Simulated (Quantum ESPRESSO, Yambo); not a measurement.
Two runs on NaCl (Fm-3m).

The database entry behind the starting cell differs from later determinations by our own check (an axis about 0.4 % short against later determinations), so it need not match the best structure at ambient conditions.

```
Na Cl
1.0
     0.00000    2.81000    2.81000
     2.81000    0.00000    2.81000
     2.81000    2.81000    0.00000
Na Cl
1 1
Direct
  0.00000 0.00000 0.00000
  0.50000 0.50000 0.50000
```

The cell and positions come from the Crystallography Open Database and are kept as given unless a step says otherwise.

The first (Yambo, G0W0 on PBE, norm-conserving files, 4×4×4 mesh, 108 bands, screening to 163.3 eV, Godby-Needs plasmon pole) moved the gap on the mesh from 5.15 eV to 8.05 eV.

Question: What gap does the second give (Yambo, evGW0 on PBE, norm-conserving files, 4×4×4 mesh, 108 bands, screening to 163.3 eV, Godby-Needs plasmon pole, carried to self-consistency)?

8.33 eV, that is +0.28 eV from the first. Updating the levels in G widens the gap a little.

The 4×4×4 mesh is coarse for this cell, which bears on the long-range parts of exchange and screening.

Wall times in the study that this comes from, which may hold more runs than are used here (PBE, NaCl, 2 atoms, cutoff 76 Ry), all on 4 MPI ranks of Arm Neoverse V1, shared host:

| program | run | k-mesh | bands | screening cutoff | frequencies | wall time |
| --- | --- | --- | --- | --- | --- | --- |
| Quantum ESPRESSO's pw.x | SCF | 6×6×6 | – | – | – | 4.3 s |
| Quantum ESPRESSO's pw.x | states at fixed density | 4×4×4 | 108 | – | – | 6.8 s |

Each time is that of one step. Some steps read the files of earlier runs, which need not all be listed here.

[Paths, hosts, dates, memory and timing lines, banners, echoed tables and standing remarks are left out of the program output.]

[Logs are printed without paths, hosts, clocks, repeated set-up lines and the standing remarks that a program may print on its own settings, such as how far it seeks lower states.]

[Runs of the session that timed out or met a known fault of the program may be left out.]

[Hosts, paths, dates, database ids (printed as entryN), source tags and the programs' standing remarks are cut or masked in the printed files.]

[This study's Quantum ESPRESSO runs used version 7.5.]
